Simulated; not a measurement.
# Quasiparticle gap of AlH3 (R-3c), part 2 of 2

How far does one-shot GW move the r2SCAN gap of AlH3 (R-3c)?

r2SCAN, then G0W0 on it, plane waves, PAW. Known limits of the many-body steps: finite bands, screening cutoff and k mesh; no spin-orbit coupling in G0W0.

So far. Step 2 (Bands along the symmetry lines): Over mesh and path the gap is 2.944 eV, from k = (0.566, 0.000, 0.434) to k = Γ. The least direct gap found is 3.047 eV, at k = Γ. On the 6×6×6 mesh alone the same run gives 2.962 eV, so that mesh misses an edge of r2SCAN: 2.962 − 2.944 = +0.018 eV.

In doubt: masses and optical values from hybrid runs of this build are listed as unsure (in some of the runs), which bears on the screening that GW takes from such a start.

## 3. G0W0 on the 4×4×4 mesh

G0W0 replaces the xc potential by a self-energy built once from the orbitals of the start. Levels are corrected in the window of bands that the input names, at points of the mesh.

This step: G0W0 on r2SCAN, plane waves, PAW.

input.yaml reads:

```yaml
crystal:
  lattice:
    - [2.22465, 1.2844022764, 3.9345666667]
    - [-2.22465, 1.2844022764, 3.9345666667]
    - [0.0, -2.5688045527, 3.9345666667]
  atoms:
    - { symbol: Al, position: [0.0, 0.0, 0.0] }
    - { symbol: Al, position: [0.5, 0.5, 0.5] }
    - { symbol: H, position: [0.878, 0.622, 0.25] }
    - { symbol: H, position: [0.25, 0.878, 0.622] }
    - { symbol: H, position: [0.622, 0.25, 0.878] }
    - { symbol: H, position: [0.122, 0.378, 0.75] }
    - { symbol: H, position: [0.75, 0.122, 0.378] }
    - { symbol: H, position: [0.378, 0.75, 0.122] }
kpoints:
  mp_grid: { grid: [4, 4, 4] }
hamiltonian:
  xc: r2scan
scf:
  occupations: { method: fixed }
gw:
  n_empty_bands: 605
  ecut_chi: 250.0
  qp_bands: [v2, c2]
  qp_kpoints: band_edges
  screening: { model: contour_deformation }
```

Launch:

```bash
$ dft run input.yaml --threads 3 --pin off --max-ram 64512MiB --backend cuda --events-out ev --progress --plain --runs-dir out --devices 1 --max-vram 24GiB  # rebuilt from the run's record
```

Numbers of over 12 decimals in the logs are rounded to 6 here.

The program printed:

```text
GPUs: using 1 of 1 available (devices: 1).
[...]
GPU FFT provider: cuFFT
GPU libraries: cuBLAS 13.8.2, cuFFT 12.4.0, cuSOLVER 12.3.4
Crystal: 8 atoms, lattice volume = 67.454 Å³
Basis set: ecut = 500 eV, 1701 PW (Γ), exchange–correlation on 144×144×144 points (64 copies of the dense FFT grid, shifted against one another)
Bands: 14, of which v1, the nominal top of the filled ones, is band 6 counted from 1 (5 counted from 0)
Symmetry: 12 space group operations
[...]
k-points: 13 of 64
[...]
GPU buffer pool allocated for 46656 grid points (all kernels)
[...]
SCF iter   1: F=—  HF=-1177.011571 eV  |F-HF|=—  |Δ(HF+E_count)|=         —  Δρ=4.14e-3  dr2=1.16e-2  dr2_τ=3.12e-2  ethr=1.77e-3  ⟨swp⟩=4.2  Hψ=956  notcnv=0  defer=63
[...]
SCF iter   6: F=-1177.041654 eV  HF=-1177.041653 eV  |F-HF|=1.07e-7  |Δ(HF+E_count)|=   4.02e-7  Δρ=1.38e-5  dr2=9.16e-8  dr2_τ=1.62e-9  ethr=8.33e-10  ⟨swp⟩=5.9  Hψ=1101  notcnv=0
SCF 1 converged in 6 iterations: F = -1177.041654 eV  dr2 = 9.16e-8
[...]
NSCF: frozen V_eff on 13 k-points, pencils in batches of 32, up to order 56
the band table was solved once the SCF had ended and its energy, with any forces and stress, was formed, with the checks that follow a solve (1163 applications of the Hamiltonian). They found nothing against the state; the energy, forces and stress were not computed again (output.eigenvalues in the input reference)
[...]
NSCF: frozen V_eff on 13 k-points
G₀W₀ screening: q 1/13
[... further progress lines ...]
[...]
SCF converged after 6 iterations
Free energy (F): -1177.041654 eV
[...]
Internal energy: -1177.041654 eV  (E = F + TS)
E sigma→0 (E₀):  -1177.041654 eV
Fermi energy:    0.759845 eV
[...]
--- Band table (eV; the first three rows and the last of 13) ---
  k-point 0: bands = [... 2 lower, -1.0295, -1.0295, 0.6783, 0.6783, 3.7250, 7.3563, 7.4027, 7.4027, ... 4 higher]
  k-point 1: bands = [... 2 lower, -1.4079, -1.1053, 0.0303, 0.2687, 4.7355, 6.5135, 7.3820, 7.8934, ... 4 higher]
  k-point 2: bands = [... 2 lower, -0.9543, -0.9543, -0.5907, -0.5907, 5.3978, 5.3978, 9.1016, 9.1016, ... 4 higher]
  k-point 12: bands = [... 2 lower, -0.4932, -0.4932, -0.4932, -0.4932, 6.3367, 6.3367, 9.8990, 9.8990, ... 4 higher]
--- G₀W₀: contour deformation, 7 samples at zero and on the imaginary axis and 2 off it, 64 q-points, 605 empty bands' worth ---
  eigenvalues of the whole cell's RPA ε∞ on this k-mesh (on a slab, of 1 + 4πα/V) = 3.6483, 3.6483, 3.7996; static W/v taken at q = 0 is 0.270530
  bands read: the sum over 611 bands ends inside a degenerate multiplet in 4 slots, whose members it reads at an even weight; the widest, k=2: bands 611 to 612 (counted from 1) at 1/2 each
  gw.qp_kpoints: band_edges: 11 of 13 stored k-points solved, in 1 pass; an edge of the gap read off the rows below is read off those points alone
    valence top: of the k-points left out ik 7 came nearest to being solved in a further pass, in band 6 (counted from 1, as in the quasiparticle table): it holds the edge there only if its correction is more favourable than any solved in that band by at least 0.503 eV; those differ by 0.047 eV
    conduction bottom: of the k-points left out ik 7 came nearest to being solved in a further pass, in band 7 (counted from 1, as in the quasiparticle table): it holds the edge there only if its correction is more favourable than any solved in that band by at least 1.292 eV; those differ by 0.262 eV
    ik  band        ε_KS         Σx   Σc(E_QP)       V_xc       Z   E_QP_lin       E_QP  E_QP is
     0     5      0.6783   -15.8667     1.9755   -12.5638  0.7879    -0.6688    -0.6491  root
     0     6      0.6783   -15.8667     1.9755   -12.5638  0.7879    -0.6688    -0.6491  root
     0     7      3.7250    -7.8247    -3.5159   -11.9249  0.8176     4.3118     4.3093  root
     0     8      7.3563    -3.5424    -3.9551    -7.8542  0.8250     7.7143     7.7131  root
     1     5      0.0303   -15.9421     2.1368   -12.4734  0.7830    -1.3231    -1.3014  root
     1     6      0.2687   -16.0051     2.0671   -12.6097  0.7851    -1.0802    -1.0594  root
     1     7      4.7355    -7.1879    -3.6474   -11.3886  0.8166     5.2912     5.2887  root
     1     8      6.5135    -5.5211    -3.9072    -9.9362  0.8170     7.0239     7.0215  root
     2     5     -0.5907   -16.1380     2.2953   -12.5088  0.7782    -1.9484    -1.9245  root
     2     6     -0.5907   -16.1380     2.2953   -12.5088  0.7782    -1.9484    -1.9245  root
     2     7      5.3978    -5.8271    -3.7213   -10.0441  0.8211     5.8955     5.8934  root
     2     8      5.3978    -5.8271    -3.7213   -10.0441  0.8211     5.8955     5.8934  root
     3     5     -1.1185   -15.9380     2.4393   -12.1638  0.7730    -2.4800    -2.4533  root
     3     6      0.7598   -15.6265     1.9088   -12.4080  0.7895    -0.5685    -0.5498  root
     3     7      5.7992    -7.6767    -3.8070   -12.0517  0.8086     6.3702     6.3673  root
     3     8      7.1699    -3.9172    -3.8908    -8.1406  0.8238     7.5035     7.5024  root
     4     5     -1.2379   -16.0349     2.4553   -12.2619  0.7717    -2.5818    -2.5557  root
     4     6      0.6010   -16.0610     1.9830   -12.7598  0.7874    -0.7365    -0.7171  root
     4     7      6.9072    -6.1193    -3.9664   -10.6005  0.8109     7.4247     7.4220  root
     4     8      7.4644    -4.9059    -4.0305    -9.3679  0.8146     7.8977     7.8958  root
     6     5     -2.3065   -16.5445     2.9227   -12.2574  0.7577    -3.7049    -3.6709  root
     6     6      0.7521   -15.2794     1.8515   -12.1376  0.7908    -0.5562    -0.5383  root
     6     7      6.9109    -4.5795    -3.8078    -8.7100  0.8218     7.2345     7.2336  root
     6     8      8.9093    -6.5081    -4.3319   -11.3650  0.7907     9.4383     9.4342  root
     8     5     -0.2539   -16.2389     2.2246   -12.6802  0.7805    -1.6106    -1.5880  root
     8     6      0.4656   -16.1534     1.9767   -12.8733  0.7868    -0.8568    -0.8378  root
     8     7      6.4317    -5.2727    -3.8055    -9.5218  0.8192     6.8771     6.8754  root
     8     8      6.5087    -6.7444    -3.9973   -11.3199  0.8094     7.0902     7.0869  root
     9     5     -0.9007   -16.1813     2.3392   -12.5259  0.7756    -2.2414    -2.2168  root
     9     6      0.5237   -15.9909     2.0078   -12.6621  0.7868    -0.8171    -0.7973  root
     9     7      6.0182    -5.4764    -3.7503    -9.6692  0.8197     6.4624     6.4607  root
     9     8      7.3863    -5.7192    -4.0729   -10.3117  0.8103     7.9086     7.9059  root
    10     5     -0.7156   -16.1752     2.2759   -12.5922  0.7775    -2.0458    -2.0227  root
    10     6      0.6652   -15.9677     1.9591   -12.6956  0.7880    -0.6669    -0.6478  root
    10     7      7.0277    -5.5062    -3.8924    -9.8235  0.8152     7.4542     7.4525  root
    10     8      7.6194    -5.0263    -4.1107    -9.6175  0.8114     8.1024     8.1000  root
    11     5      0.1080   -16.1436     2.0958   -12.7311  0.7837    -1.2293    -1.2086  root
    11     6      0.1080   -16.1436     2.0958   -12.7311  0.7837    -1.2293    -1.2086  root
    11     7      7.3213    -4.8942    -3.9990    -9.3401  0.8151     7.7702     7.7682  root
    11     8      7.3213    -4.8942    -3.9990    -9.3401  0.8151     7.7702     7.7682  root
    12     5     -0.4932   -16.2520     2.2976   -12.6168  0.7783    -1.8544    -1.8307  root
    12     6     -0.4932   -16.2520     2.2976   -12.6168  0.7783    -1.8544    -1.8307  root
    12     7      6.3367    -5.7619    -3.9103   -10.1770  0.8177     6.8438     6.8415  root
    12     8      6.3367    -5.7619    -3.9103   -10.1770  0.8177     6.8438     6.8415  root
```

The job ended after 17 s (1 × NVIDIA H100 80GB HBM3 (shared by 3 runs) with 3 threads of AMD EPYC 7R13 (Zen 3), shared host; peak memory 2.2 GiB).

This step gave:

| Property | Result |
| --- | --- |
| bands summed | 611 |
| RPA ε∞ on this mesh (eigenvalues) | 3.648, 3.648, 3.800 |
| plane waves in the screening matrix | 587 |
| q-points in the mesh | 64 |
| G0W0 gap over the corrected points | 4.848 eV |
| k of the valence top | 0, -0.5, -0.5 |
| k of the conduction bottom | 0, 0, 0 |
| starting gap on the mesh | 2.965 eV |
| Z at the valence top | 0.7908 |
| Z at the conduction bottom | 0.8176 |
| least direct G0W0 gap over the corrected points | 4.958 eV |

Over 11 of 13 irreducible mesh points the G0W0 gap is 4.848 eV, from k = (0.000, -0.500, -0.500) to k = Γ. The r2SCAN gap of this run on the mesh is 2.965 eV. Other states bound it: the two that bound the G0W0 gap lie 2.973 eV apart in r2SCAN, so state for state the correction is 4.848 − 2.973 = +1.875 eV, while gap against gap it is 4.848 − 2.965 = +1.883 eV. The start of this run differs from the step before in mesh (6×6×6 and 4×4×4).

Labels follow the order of the start: v1 is the top filled band, c1 the lowest empty one; levels that stay degenerate share a row, the window can cut a multiplet, doubted levels are not marked in this list, bands outside the window were not corrected, and the list may be a part of the corrected levels. Levels before and after the correction, in eV, zero at the valence-band top of each column:

```
           conduction bottom  valence top
Kohn-Sham               2.97         0.00
     G0W0               4.85         0.00
```

```
                      level  occupation  energy (eV)
Kohn-Sham           Γ v2-v1           2       -0.082
Kohn-Sham              Γ c1           0        2.965
Kohn-Sham              Γ c2           0        6.596
Kohn-Sham  (0 -0.5 -0.5) v2           2       -3.066
Kohn-Sham  (0 -0.5 -0.5) v1           2       -0.008
Kohn-Sham  (0 -0.5 -0.5) c1           0        6.151
Kohn-Sham  (0 -0.5 -0.5) c2           0        8.149
     G0W0           Γ v2-v1           2       -0.111
     G0W0              Γ c1           0        4.848
     G0W0              Γ c2           0        8.251
     G0W0  (0 -0.5 -0.5) v2           2       -3.133
     G0W0  (0 -0.5 -0.5) v1           2        0.000
     G0W0  (0 -0.5 -0.5) c1           0        7.772
     G0W0  (0 -0.5 -0.5) c2           0        9.972
```

The parts of the quasiparticle energy for the two states that bound the G0W0 gap, in eV on the run's own scale (QP = start + Σx + Σc − Vxc, with Σc at the quasiparticle energy):

```
             edge                        k  band  start       Σx      Σc      Vxc      Z      QP
      valence top  (0.000, -0.500, -0.500)     6  0.752  −15.279   1.851  −12.138  0.791  −0.538
conduction bottom                        Γ     7  3.725   −7.825  −3.516  −11.925  0.818   4.309
```

## 4. Side by side

Each gap is the least one over the points named; times are wall times on shared hosts, not benchmarks. A G0W0 time includes the run's own self-consistent start. Rows marked * are further runs, not shown as steps, whose inputs differ from the G0W0 step on the same start in the columns given; solver thresholds can differ too.

```
       level   mesh       files, cutoff    bands summed, screening                            points  gap (eV)              valence top  conduction bottom  least direct gap (eV)   time
      r2SCAN  6×6×6  soft_2 PAW, 500 eV                          -                     mesh and path     2.944    (0.566, 0.000, 0.434)                  Γ                  3.047  8.7 s
G0W0@r2SCAN*  4×4×4  soft_2 PAW, 500 eV                 105, 75 eV  11 of 13 irreducible mesh points     4.637    (0.000, 0.250, 0.250)                  Γ                  4.728  6.1 s
G0W0@r2SCAN*  4×4×4  soft_2 PAW, 500 eV                287, 150 eV  11 of 13 irreducible mesh points     4.791  (0.000, -0.500, -0.500)                  Γ                  4.896  8.4 s
 G0W0@r2SCAN  4×4×4  soft_2 PAW, 500 eV                611, 250 eV  11 of 13 irreducible mesh points     4.848  (0.000, -0.500, -0.500)                  Γ                  4.958   17 s
G0W0@r2SCAN*  4×4×4  soft_2 PAW, 500 eV  611, 250 eV, plasmon pole  11 of 13 irreducible mesh points     4.822  (0.000, -0.500, -0.500)                  Γ                  4.929   26 s
```

## 5. Outcome

* r2SCAN gap over mesh and path: 2.944 eV, from k = (0.566, 0.000, 0.434) to k = Γ
* G0W0@r2SCAN gap over 11 of 13 irreducible mesh points: 4.848 eV, from k = (0.000, -0.500, -0.500) to k = Γ
* GW settings: 4×4×4 mesh, 605 empty bands, screening to 250 eV
* known limits: finite bands, screening cutoff and k mesh; no spin-orbit coupling in G0W0

In words: Over 11 of 13 irreducible mesh points the G0W0 gap is 4.848 eV, from k = (0.000, -0.500, -0.500) to k = Γ. The r2SCAN gap of this run on the mesh is 2.965 eV. Other states bound it: the two that bound the G0W0 gap lie 2.973 eV apart in r2SCAN, so state for state the correction is 4.848 − 2.973 = +1.875 eV, while gap against gap it is 4.848 − 2.965 = +1.883 eV. The valence state moves by −0.538 − 0.752 = −1.290 eV and the conduction state by 4.309 − 3.725 = +0.584 eV, on the run's own scale; how far single levels stand from their limit in bands is not shown. Over mesh and path, r2SCAN puts the valence top at k = (0.566, 0.000, 0.434), where no G0W0 correction was computed. The G0W0 gap over the whole zone is therefore not known from this run; at its settings it can only be equal to or under the 4.848 eV found, and no correction is carried over from another point. For the start itself the gap is 2.944 eV over mesh and path and 2.965 eV on the mesh of the G0W0 run, in runs that differ in mesh (6×6×6 and 4×4×4). From 105 bands and 75 eV to 611 bands and 250 eV the gap moves by 4.848 − 4.637 = +0.211 eV (rung by rung 4.637, 4.791, 4.848 eV); bands and screening cutoff rise together, so their parts are not told apart. The states that bound the gap change along the series, so no limit is drawn and it is not known. With the plasmon pole model in place of the contour deformation model and all else as in the G0W0@r2SCAN row with 611 bands, the gap differs by 4.822 − 4.848 = −0.026 eV. G0W0 on other starts in this series, not shown as steps and not all at these settings: 5.062 eV on HSE06 (4×4×4, soft_2 PAW, 611 bands, 250 eV) and 5.287 eV on PBE0 (4×4×4, soft_2 PAW, 611 bands, 250 eV). The G0W0 runs are scalar-relativistic. No pair of G0W0 runs that differ in the mesh alone is shown (4×4×4 is a supercell whose nearest images lie 18 Å apart), so the error from the mesh is not known here. G0W0@r2SCAN runs of this series with other atomic data on the same mesh, not shown as steps, give 4.741 eV (hard PAW, 1000 eV, 911 bands, screening to 325 eV); where bands and cutoffs differ too, the part of the files is not isolated.

[Paths, hosts, dates, memory and timing lines, banners, echoed tables and standing remarks are left out of the program output.]

[Logs are printed without paths, hosts, clocks, repeated set-up lines and the standing remarks that a program may print on its own settings, such as how far it seeks lower states.]

[Runs of the session that timed out or met a known fault of the program may be left out.]

[Cells called generated may have been cut or substituted from an entry of the Crystallography Open Database or the Materials Project.]

[Hosts, paths, dates, database ids (printed as entryN), source tags and the programs' standing remarks are cut or masked in the printed files.]

[Where an RPA ε∞ is given, it is that of the G0W0 mesh and is not shown converged in it. Names of k-points follow the symmetry that the program found, which can be lower than the space group named. Band edges on a path are those of the sampled points; other points can move an edge, and change direct to indirect where valleys lie close.]

[Hybrid gaps are those of their k-mesh and are not shown converged in it.]
